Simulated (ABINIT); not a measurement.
# SnS2 (P6_3mc): G0W0 with ABINIT, start to end, part 3 of 3

Wanted: ground state, empty states, screening and self-energy for SnS2 (P6_3mc).

ABINIT 10.8.3; LDA and many-body steps on it, plane waves. Known limits of the many-body steps: not at the basis limit; no spin-orbit coupling; coarse k mesh.

So far. Step 4 (Empty states on the mesh, 3×3×1 mesh, 254 bands): On this mesh the gap is 1.805 eV. The earlier step found 1.226 eV, so this mesh misses an edge. Step 5 (Screening, 3×3×1 mesh, 232 bands, screening to 106.1 eV): Local fields lower ε∞ by 11 %. On a Γ-centred mesh this coarse the value itself is usually too large, while a short band sum pulls it down.

## (6) Self-energy, 3×3×1 mesh, 232 bands, screening to 106.1 eV

The self-energy is evaluated for the states that the input lists, and the levels follow from it, in one-shot runs by the linearised quasiparticle equation.

This step: G0W0 on LDA, plane waves, norm-conserving pseudopotentials.

File run.abi:

```
acell 3*1.0 Angstrom
rprim 
  3.675846880480 -0.000000000020 0.000000000000
  -1.837923440222 3.183376778928 0.000000000000
  0.000000000000 0.000000000000 12.338948620000
ntypat 2
znucl 50 16
natom 6
typat 1 1 2 2 2 2
xred 
  0.333333333333 0.666666666667 0.625000000000
  0.666666666667 0.333333333333 0.125000000000
  0.666666666667 0.333333333333 0.743404120000
  0.333333333333 0.666666666667 0.243404120000
  0.000000000000 0.000000000000 0.006587810000
  0.000000000000 0.000000000000 0.506587810000
pp_dirpath "pseudos"
pseudos "Sn.upf, S.upf"
ecut 38
ngkpt 3 3 1
nshiftk 1
shiftk 0 0 0
kptopt 1
chksymbreak 0
istwfk *1
occopt 1
irdwfk 1
optdriver 4
nband 232
gwcalctyp 0
ecutsigx 38
symsigma 1
nkptgw 2
kptgw 
  0.0000000000 0.0000000000 0.0000000000
  0.3333333333 0.0000000000 0.0000000000
bdgw 
  32 36
  33 36
ecuteps 3.9
irdscr 1
ppmodel 1
indata_prefix "in"
outdata_prefix "out"
tmpdata_prefix "tmp"
```

The run is started by

```sh
$ OMP_NUM_THREADS=1 mpirun -n 4 abinit run.abi > log
```

Numbers of over 12 decimals in the logs are rounded to 6 here.

Log:

```text
.Version 10.8.3 of ABINIT. v10.8.2 released Aug 2026.

 Symmetries : space group P6_3 m c (#186); Bravais hP (primitive hexag.)
[... echo of the input left out ...]
== DATASET  1 ==================================================================
-   mpi_nproc: 4, omp_nthreads: 1 (-1 if OMP is not activated)

--- !DatasetInfo
iteration_state: {dtset: 1, }
dimensions: {natom: 6, nkpt: 3, mband: 232, nsppol: 1, nspinor: 1, nspden: 1, mpw: 11033, }
cutoff_energies: {ecut:  38.0, pawecutdg:  -1.0, }
electrons: {nelect:   6.80000000E+01, charge:   0.00000000E+00, occopt:   1.00000000E+00, tsmear:   1.00000000E-02, }

 SIGMA: Calculation of the GW corrections

 Based on a program developped by R.W. Godby, V. Olevano, G. Onida, and L. Reining.
 Incorporated in ABINIT by V. Olevano, G.-M. Rignanese, and M. Torrent.
.Using double precision arithmetic ; gwpc =  8

[... cell and pseudopotentials left out ...]
--------------------------------------------------------------------------------

 ==== K-mesh for the wavefunctions ====
 Number of points in the irreducible wedge :     3
[... list of points left out ...]
 Together with 12 symmetry operations and time-reversal symmetry
 yields     9 points in the full Brillouin Zone.

 ==== Q-mesh for screening function ====
 Number of points in the irreducible wedge :     3
[... list of points left out ...]
 Together with 12 symmetry operations and time-reversal symmetry
 yields     9 points in the full Brillouin Zone.

 vcoul_init : cutoff-mode = AUXILIARY_FUNCTION
 q-points for optical limit:   1
     1)      0.000010    0.000020    0.000030
 setmesh: FFT mesh size selected  =    45x   45x  144
          total number of points  =       291600

 Number of electrons calculated from density =   68.0000; Expected =   68.0000
 average of density, n =  0.069789
 r_s =    1.5067
 omega_plasma =   25.4830 [eV]

 === KS Band Gaps ===
  >>>> For spin  1
   Minimum direct gap =   1.8102 [eV], located at k-point      :   0.0000  0.0000  0.0000
   Fundamental gap    =   1.8049 [eV], Top of valence bands at :   0.0000  0.0000  0.0000
                                       Bottom of conduction at :   0.3333  0.0000  0.0000
 SIGMA fundamental parameters:
 PLASMON POLE MODEL  1
 number of plane-waves for SigmaX                11033
 number of plane-waves for SigmaC and W            339
 number of plane-waves for wavefunctions         11033
 number of bands                                   232
 number of independent spin polarizations            1
 number of spinorial components                      1
 number of k-points in IBZ                           3
 number of q-points in IBZ                           3
 number of symmetry operations                      12
 number of k-points in BZ                            9
 number of q-points in BZ                            9
 number of frequencies for dSigma/dE                 9
 frequency step for dSigma/dE [eV]                0.25
 number of omega for Sigma on real axis              0
 max omega for Sigma on real axis  [eV]           0.00
 zcut for avoiding poles [eV]                     0.10

 EPSILON^-1 parameters (SCR file):
 dimension of the eps^-1 matrix on file            339
 dimension of the eps^-1 matrix used               339
 number of plane-waves for wavefunctions         11033
 number of bands                                   232
 number of q-points in IBZ                           3
 number of frequencies                               2
 number of real frequencies                          1
 number of imag frequencies                          1

 matrix elements of self-energy operator (all in [eV])

 Perturbative Calculation

--- !SelfEnergy_ee
iteration_state: {dtset: 1, }
kpoint     : [   0.000,    0.000,    0.000, ]
spin       : 1
KS_gap     :    1.810
QP_gap     :    2.987
Delta_QP_KS:    1.177
data: !SigmaeeData |
     Band     E0 <VxcDFT>   SigX SigC(E0)      Z dSigC/dE  Sig(E)    E-E0       E
       32   3.595 -13.600 -16.549   2.312   0.765  -0.308 -14.087  -0.487   3.108
       33   3.595 -13.600 -16.549   2.312   0.765  -0.308 -14.087  -0.487   3.108
       34   3.685 -13.199 -16.308   2.415   0.763  -0.311 -13.728  -0.529   3.156
       35   5.495 -13.035  -8.767  -3.450   0.792  -0.262 -12.387   0.648   6.143
       36   6.514 -13.904  -9.458  -3.563   0.785  -0.273 -13.211   0.693   7.207

--- !SelfEnergy_ee
iteration_state: {dtset: 1, }
kpoint     : [   0.333,    0.000,    0.000, ]
spin       : 1
KS_gap     :    1.881
QP_gap     :    2.987
Delta_QP_KS:    1.107
data: !SigmaeeData |
     Band     E0 <VxcDFT>   SigX SigC(E0)      Z dSigC/dE  Sig(E)    E-E0       E
       33   3.561 -13.125 -16.203   2.381   0.765  -0.308 -13.658  -0.533   3.028
       34   3.609 -13.476 -16.410   2.283   0.764  -0.308 -13.973  -0.497   3.112
       35   5.490 -12.803  -8.747  -3.283   0.790  -0.266 -12.193   0.610   6.099
       36   5.762 -12.931  -8.756  -3.385   0.789  -0.268 -12.308   0.623   6.385

== END DATASET(S) ==============================================================
================================================================================

 -outvars: echo values of variables after computation  --------
           etotal      0.0000000000E+00
            nband         232
             nkpt           3
          spgroup         186
 [... the other variables as echoed above ...]

 Calculation completed.
```

Elapsed: 20 s, on 4 MPI ranks of Arm Neoverse V1, shared host; peak memory 1.4 GiB.

This step gave:

```
G0W0 gap on the points computed              : 2.943 eV
starting gap on the mesh                     : 1.805 eV
k of the valence top                         : 0, 0, 0
k of the conduction bottom                   : 0.3333, 0, 0
Z at the valence top                         : 0.763
Z at the conduction bottom                   : 0.79
least direct G0W0 gap on the computed points : 2.987 eV
```

The gap on the mesh goes from 1.80 eV to 2.94 eV, a correction of +1.14 eV. The start differs from the 1.23 eV found before because the two sample other k points.

Limits: finite bands, cutoff and mesh; no spin-orbit coupling; coarse k mesh. v1 is the top filled band, c1 the lowest empty one. The levels before and after the correction (eV, zero at the valence-band top of each column):

```csv
,conduction bottom,valence top
Kohn-Sham,1.80,0.00
G0W0,2.94,0.00
```

```
                    level  energy (eV)
Kohn-Sham         Γ v3-v2       -0.090
Kohn-Sham            Γ v1        0.000
Kohn-Sham            Γ c1        1.810
Kohn-Sham            Γ c2        2.830
Kohn-Sham  (0.333 0 0) v2       -0.124
Kohn-Sham  (0.333 0 0) v1       -0.076
Kohn-Sham  (0.333 0 0) c1        1.805
Kohn-Sham  (0.333 0 0) c2        2.077
     G0W0         Γ v3-v2       -0.048
     G0W0            Γ v1        0.000
     G0W0            Γ c1        2.987
     G0W0            Γ c2        4.051
     G0W0  (0.333 0 0) v2       -0.128
     G0W0  (0.333 0 0) v1       -0.044
     G0W0  (0.333 0 0) c1        2.943
     G0W0  (0.333 0 0) c2        3.229
```

## (7) Where the time went

Times are wall times on the hardware named with each run, good to a factor of about two.

| step | time | share | memory (GiB) |
| --- | --- | --- | --- |
| ground state | 79 s | 19 % | 0.53 |
| bands along the symmetry lines | 91 s | 22 % | 0.64 |
| empty states on the mesh | 2.5 min | 36 % | 0.42 |
| screening | 78 s | 19 % | 1.5 |
| self-energy | 20 s | 5 % | 1.4 |

## (8) Results

```
LDA gap                              : 1.23 eV, indirect
G0W0 gap on the mesh                 : 2.94 eV
G0W0 gap over the zone (rigid shift) : 2.36 eV
GW settings                          : 3×3×1 mesh, 232 bands, screening to 106.1 eV, Godby-Needs plasmon pole
known limits                         : not at the basis limit; no spin-orbit coupling; coarse k mesh
```

G0W0 moves the gap on the mesh from 1.80 eV to 2.94 eV (+1.14 eV), with Z of 0.76 and 0.79 at the edges. The mesh misses the band edges by 0.58 eV in all; a rigid shift gives 2.36 eV for the zone. Local fields lower the RPA ε∞ on this mesh from 14.93 to 13.28; a Γ-centred mesh this coarse tends to raise both, most where the direct gap is narrow, while a short band sum lowers them. Only 2 of the mesh's irreducible points were corrected, so a valley elsewhere could overtake. The dearest step here is «empty states on the mesh». Bands and cutoff are finite, so the gap is not at the basis limit. The miss can reach some tenths of an eV and take either sign; the mesh is an error of its own. In the G0W0 run levels were corrected at 2 k points alone, so a gap called «on the mesh» is the least over those, and an edge elsewhere would be missed. A denser mesh or path gives a starting gap of 1.23 eV: the GW mesh misses a band edge, so its gaps are not the fundamental one. The 3×3×1 mesh is coarse for this cell, which bears on the long-range parts of exchange and screening. The many-body steps are scalar-relativistic: spin-orbit coupling is not in them.

[Paths, hosts, dates, memory and timing lines, banners, echoed tables and standing remarks are left out of the program output.]

[Logs are printed without paths, hosts, clocks, repeated set-up lines and the standing remarks that a program may print on its own settings, such as how far it seeks lower states.]

[Runs of the session that timed out or met a known fault of the program may be left out.]

[Hosts, paths, dates, database ids (printed as entryN), source tags and the programs' standing remarks are cut or masked in the printed files.]

[G0W0 gaps are taken among the corrected bands and points alone; a level outside them can change the order at an edge.]

[Where the unnamed code stands beside ABINIT at settings called matched, ABINIT's density can come from a denser mesh and the files from another edition; pairs whose starting gaps differed by over 0.03 eV were left out, so agreement reads better than it is.]
